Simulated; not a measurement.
# W_Si in SiC (P6_3mc), charge −1, part 2 of 2

How does the lattice of SiC (P6_3mc) respond to W_Si at charge −1, and which states lie at the filling edge? The model is a cell of 108 host atoms with 1 Si taken out and 1 W put in.

Plane-wave PAW DFT, r2SCAN; relaxation and single points of a defect supercell at fixed charge in a uniform background.

So far: The structure; Relaxation, r2SCAN.

## Step 3: Single point on the relaxed structure

Level of this step: plane-wave PAW DFT, r2SCAN; single point of a charged defect supercell on the structure relaxed with r2SCAN; PAW set soft_1.

The relaxed structure is kept and the sampling changed to a 2×2×2 shifted mesh. This run also reports how far each state near the gap is spread, and the spin density at the nuclei.

The sampling is now a 2×2×2 shifted mesh.

The input, qm1_M1.point/input.yaml:

```yaml
crystal:
  checkpoint: "../qm1_M1.relax.run"
  host: checkpoint
total_charge: -1
basis:
  ecutwfc: 500
  xc_grid: 2
hamiltonian:
  xc: r2scan
  pseudopotentials: { kind: paw, paw: { folder: soft_1 } }
kpoints:
  mp_grid: { grid: [2, 2, 2], shift: [0.5, 0.5, 0.5] }
magnetization:
  spin_polarized: true
  initial_magnetization: 1
  spin_locking: { lock_magnetization: hard }
scf:
  occupations: { method: fermi_dirac, width: 0.01 }
  max_iter: 60
output:
  forces: true
  eigenvalues: true
  charged_corrections:
    epsilon: [7.09, 7.09, 7.35]
    static_epsilon: [10.43, 10.43, 10.95]
    defect_position: [0.666667, 0.666667, 0.499722]
  eigenstates: { localisation: true }
  populations: true
  efg: {}
checkpoint:
  read: "../qm1_M1.relax.run"
  write: "../qm1_M1.point.run"
  compress: false
  write_wavefunctions: false
  write_every: 100000
```

Run with:

```sh
dft run input.yaml --threads 4 --pin off --max-ram 15073MiB --backend cpu --events-out ev --progress --plain --runs-dir out
```

Numbers of over 12 decimals in the logs are rounded to 6 here.

Output:

```text
[...]
crystal.checkpoint: the structure is that of <dir>, a `relax` run, at its step 7: its result, under r2scan at a charge of -1 e; 108 atoms read, 0 with a starting moment; crystal.structure_sha256 for this input is
W: output.efg is read without spin–orbit coupling, which moves field gradients at and beside such atoms by some per cent and up to a factor of two; PAW files take it under magnetization.noncollinear and magnetization.spin_orbit
[...]
Crystal: 108 atoms, lattice volume = 1116.095 Å³
Basis set: ecut = 500 eV, 28399 PW (Γ), exchange–correlation on 144×144×240 points (8 copies of the dense FFT grid, shifted against one another)
Bands: 330, of which v1, the nominal top of the filled ones, is band 222 counted from 1 (221 counted from 0)
Symmetry: 1 space group operations
[...]
k-points: 4 of 8 (time reversal used)
[...]
Stability of the state it starts from, as read at its close in the collinear treatment: not read, because the mixer in use, unlike msr1, does not test its closes by its own steps (another_mixer); its run was given moments
Starting moments: Σ|m| = 1 μB on 108 of 108 sites; this step starts from the density that it was given
[...]
SCF iter  11: F=-57874.387390 eV  HF=-57874.387390 eV  |F-HF|=2.04e-10  |Δ(HF+E_count)|=   7.63e-9  Δρ=5.96e-7 (↑5.70e-7 ↓5.96e-7)  dr2=1.28e-8  dr2_τ=6.46e-11  dr2_m=2.27e-10  M=1.000 μB ∫|m|=2.458 μB  ethr=1.26e-11  ⟨swp⟩=3.0  Hψ=6212  notcnv=0
SCF 1 converged in 11 iterations: F = -57874.387390 eV  dr2 = 1.28e-8
[...]
this state was not tested for a lower state beside it, because the mixer in use, unlike msr1, does not test its closes by its own steps (another_mixer; see scf.mixing.algorithm and scf.lower_state_search)
SCF converged after 11 iterations
Magnetization: 1.0000 μB (222.0000 up, 221.0000 down)
Absolute magnetization: 2.4705 μB (∫|ρ↑−ρ↓|, with the PAW one-centre terms)
[...]
Per-site moments (μB) at R_I (Å): [(-0.00121898, 0.776534), (-0.000775472, 0.775469), (-0.00240746, 0.775889), [... 105 left out ...]
Free energy (F): -57874.387390 eV
[...]
Internal energy: -57874.386289 eV  (E = F + TS)
E sigma→0 (E₀):  -57874.386839 eV
Entropy (-TS):   -0.001101 eV (-0.010 meV/atom)
Fermi energy:    12.086496 (↑ 11.708217, ↓ 12.129215) eV
[...]
--- Forces (eV/Å), atoms counted from 1 ---
  atom   1  Si     0.08044670    -0.04159572     0.01634653
  atom   2  Si    -0.05824713     0.04101830     0.04779794
  [... 26 atoms left out ...]
  atom  29  Si     0.16640908    -0.04814706     0.18396093
  [... 21 atoms left out ...]
  atom  51  Si     0.18106044    -0.09192723     0.07541676
  [... 1 atom left out ...]
  atom  53  Si    -0.10887604     0.09636401    -0.11620342
  [... 5 atoms left out ...]
  atom  59  C      0.04884274     0.11009143     0.05550874
  [... 11 atoms left out ...]
  atom  71  C     -0.08147728     0.00330659    -0.17089907
  [... 17 atoms left out ...]
  atom  89  Si     0.15285394    -0.11891697     0.17817727
  [... 9 atoms left out ...]
  atom  99  Si     0.16823772    -0.14650778     0.09375196
  [... 1 atom left out ...]
  atom 101  W      0.02945401     0.01968400     0.01286134
  [... 2 atoms left out ...]
  atom 104  C      0.08506462    -0.04170849    -0.03717775
  [... 2 atoms left out ...]
  atom 107  C     -0.02114732    -0.10236625     0.01100738
  [... 1 atom left out ...]
  max |Σ_I F_I| component: 5.32e-2 eV/Å
--- PAW observables at the nuclei: V_zz in 10²¹ V/m², potentials from the cell's mean, atoms counted from 1 ---
  [... 56 lines on atoms farther from the defect left out ...]
  atom  29  Si V_zz =    -0.626959   η = 0.2869   by run symmetry: allowed
            electrostatic potential = -1361.860219 V   contact ρ = 12850.737145 e/Å³   contact ρ_s (e/Å³): all electrons +0.375961, valence +0.369410
  [... 42 lines on atoms farther from the defect left out ...]
  atom  51  Si V_zz =    -0.586771   η = 0.6340   by run symmetry: allowed
[...]
atom  53  Si V_zz =    -0.702190   η = 0.6872   by run symmetry: allowed
[...]
atom  59  C  V_zz =    -0.908254   η = 0.0202   by run symmetry: allowed
[...]
atom  71  C  V_zz =    -1.015844   η = 0.0453   by run symmetry: allowed
[...]
atom  89  Si V_zz =    -0.646436   η = 0.3505   by run symmetry: allowed
[...]
atom  99  Si V_zz =    -0.581632   η = 0.5268   by run symmetry: allowed
[...]
atom 101  W  V_zz =   -10.456491   η = 0.4070   by run symmetry: allowed
[...]
atom 104  C  V_zz =    -0.912133   η = 0.0362   by run symmetry: allowed
[...]
atom 107  C  V_zz =    -0.893920   η = 0.0188   by run symmetry: allowed
[...]
F Makov-Payne    = n/a  (the rows are of the electrons' constant alone; dft place-levels tells what screens the charge)
[...]
--- Band table (eV; the first three rows and the last of 8) ---
[...]
[... further k-points left out ...]
--- Löwdin populations: 108 sites ---
  site symbol       q [e]    m [muB]
     0     Si      2.9397    -0.0058
     1     Si      2.9433    -0.0029
  [... 26 atoms left out ...]
    28     Si      2.9732     0.0061
  [... 21 atoms left out ...]
    50     Si      2.9753    -0.0059
  [... 1 atom left out ...]
    52     Si      2.9693     0.0081
  [... 5 atoms left out ...]
    58      C      4.9237    -0.0220
  [... 11 atoms left out ...]
    70      C      4.9231    -0.0271
  [... 17 atoms left out ...]
    88     Si      2.9723     0.0057
  [... 9 atoms left out ...]
    98     Si      2.9747    -0.0059
  [... 1 atom left out ...]
   100      W     13.0698     1.4502
  [... 2 atoms left out ...]
   103      C      4.9589    -0.0128
  [... 2 atoms left out ...]
   106      C      4.9228    -0.0220
  [... 1 atom left out ...]
  spilling = 0.010285 (of n_electrons = 443.000000)
```

Run time: 8.6 min. Hardware: 4 threads of Arm Neoverse V1, shared host; peak memory 9.3 GiB; 34 min of CPU time.

Under r2SCAN at a 2×2×2 shifted mesh the largest force component on this structure is 0.22 eV/Å, so it isn't at rest in these settings.

From eigenstates.tsv, first k-point; energies on the run's zero. The participation number counts the atoms that a state is spread over, of 108; bands count from 0.

| spin | band | energy (eV) | occupation | participation | largest share on | share |
| --- | --- | --- | --- | --- | --- | --- |
| down | 215 | 8.928 | 1.00 | 68.7 | C8 | 0.03 |
| down | 216 | 9.050 | 1.00 | 75.7 | W101 | 0.02 |
| down | 217 | 9.074 | 1.00 | 75.7 | C45 | 0.02 |
| down | 218 | 9.141 | 1.00 | 75.7 | C81 | 0.03 |
| down | 219 | 9.266 | 1.00 | 81.0 | C33 | 0.02 |
| down | 220 | 12.091 | 0.98 | 42.2 | W101 | 0.11 |
| down | 221 | 12.256 | 0.00 | 58.4 | W101 | 0.09 |
| down | 222 | 12.467 | 0.00 | 24.2 | W101 | 0.18 |
| down | 223 | 12.507 | 0.00 | 49.3 | W101 | 0.10 |
| down | 224 | 12.751 | 0.00 | 53.0 | W101 | 0.10 |
| down | 225 | 12.876 | 0.00 | 12.6 | W101 | 0.27 |
| up | 216 | 9.043 | 1.00 | 77.2 | C57 | 0.02 |
| up | 217 | 9.065 | 1.00 | 76.8 | C47 | 0.02 |
| up | 218 | 9.139 | 1.00 | 75.2 | C81 | 0.03 |
| up | 219 | 9.262 | 1.00 | 80.5 | C33 | 0.02 |
| up | 220 | 11.171 | 1.00 | 3.6 | W101 | 0.52 |
| up | 221 | 11.331 | 1.00 | 3.6 | W101 | 0.51 |
| up | 222 | 12.119 | 0.00 | 36.1 | W101 | 0.13 |
| up | 223 | 12.274 | 0.00 | 49.1 | W101 | 0.10 |
| up | 224 | 12.601 | 0.00 | 54.3 | W101 | 0.09 |
| up | 225 | 12.621 | 0.00 | 73.5 | W101 | 0.04 |
| up | 226 | 12.778 | 0.00 | 50.4 | W101 | 0.10 |

Valence electrons by atom (Löwdin), nearest atoms first, with the excess over far atoms of the same element, which can also hold differences between inequivalent host sites (the log counts sites from 0):

| atom | distance from the centre (Å) | electrons | excess |
| --- | --- | --- | --- |
| W101 | 0.03 | 13.070 | - |
| C59 | 2.01 | 4.924 | -0.059 |
| C107 | 2.02 | 4.923 | -0.060 |
| C71 | 2.04 | 4.923 | -0.060 |
| C104 | 2.06 | 4.959 | -0.024 |
| Si89 | 3.08 | 2.972 | 0.023 |
| Si29 | 3.08 | 2.973 | 0.024 |
| Si51 | 3.10 | 2.975 | 0.026 |

The largest moments in the atoms' spheres: W101 0.66, Si65 0.01, Si77 0.01, Si98 0.01, Si62 0.01, Si50 0.01 μB.

From the caveats of place-levels on the r2SCAN run of this state at a 2×2×2 shifted mesh, each cut to its opening words:

- charge −1 (1 μB): it parts from the run at its places by a charge that spreads by about 1.9 Å along one vector (1.4 Å or more is wide), by its potential at epsilon [7.09, 7.09, [...]
- charge −1 (1 μB): a band-filling correction moves a carrier to the host's band edge, which changes its energy by -0.189 eV
- charge −1 (1 μB): the host's ions (past the first shell or, of a walk that freed a part, those that it held) aren't shown at rest: they stand up to 0.033 Å off their sites, 1.09 [...]
- charge −1 (1 μB): its moments are held at its close (magnetization.spin_locking), by a field of 0.025 eV a Bohr magneton, and its energy and levels are of the state that this [...]
- charge −1 (1 μB): flagged: stability check not made

## Step 4: Summary of results

```
charge                                                                 : −1
total moment                                                           : 1.00 μB, locked in the input
energy gained in the first finished relaxation of this state as set up : 4.68 eV, from the randomly displaced start
largest displacement from the ideal sites                              : 0.16 Å
neighbours of W101                                                     : C 2.02, C 2.03, C 2.03, C 2.05, Si 3.09, Si 3.09, Si 3.10, Si 3.10, Si 3.10, Si 3.10, Si 3.11, Si 3.11, Si 3.11, Si 3.11 Å
move of W101 off its site                                              : 0.02 Å
states at the filling edge                                             : highest filled above lowest empty
largest moment in an atom's sphere                                     : 0.66 μB on W101
```

At charge −1 the cell relaxes by 4.68 eV from its start (a figure that depends in part on that start) in its first finished relaxation; after the last one (r2SCAN) atoms stand up to 0.16 Å from the ideal sites. place-levels (r2SCAN) holds charge −1 at 1 μB, and puts (0/−1) at 2.42 eV (with band filling) above the valence top, with a gap of 2.37 eV. The energy fell by 4.684 eV from the randomly displaced start; against the sites as typed, C104 ends farthest off, by 0.16 Å, once the mean shift is taken out. Against a neutral run at the same places, place-levels reads the difference in charge as wide (1.93 Å where it is widest against the cell, wide from 1.39 Å); the carrier so read can be that of either run. Under r2SCAN at a 2×2×2 shifted mesh, the highest filled level lies above the lowest empty one, over k-points or spin channels, under a smearing of 0.01 eV. Under r2SCAN at a 2×2×2 shifted mesh, the place-levels run that reads this state adds a band-filling term of -0.19 eV, which it does where it finds carriers beyond a band edge of the host. What this leaves open: r2SCAN makes the gap too small and tends to spread out bound carriers; spin–orbit coupling, which can matter with heavy atoms, is left out; force components of up to 0.22 eV/Å remain in a run at the final settings.

[Logs are printed without paths, hosts, clocks, repeated set-up lines and the standing remarks that a program may print on its own settings, such as how far it seeks lower states.]

[Hosts, paths, dates, database ids (printed as entryN), source tags and the programs' standing remarks are cut or masked in the printed files.]

[A defect's name tells the site on which it was built; relaxed atoms can leave that site.]

[For some hosts the program warned that the k-mesh of the response run may be too coarse for force constants and the static dielectric constant; such warnings are not shown here.]
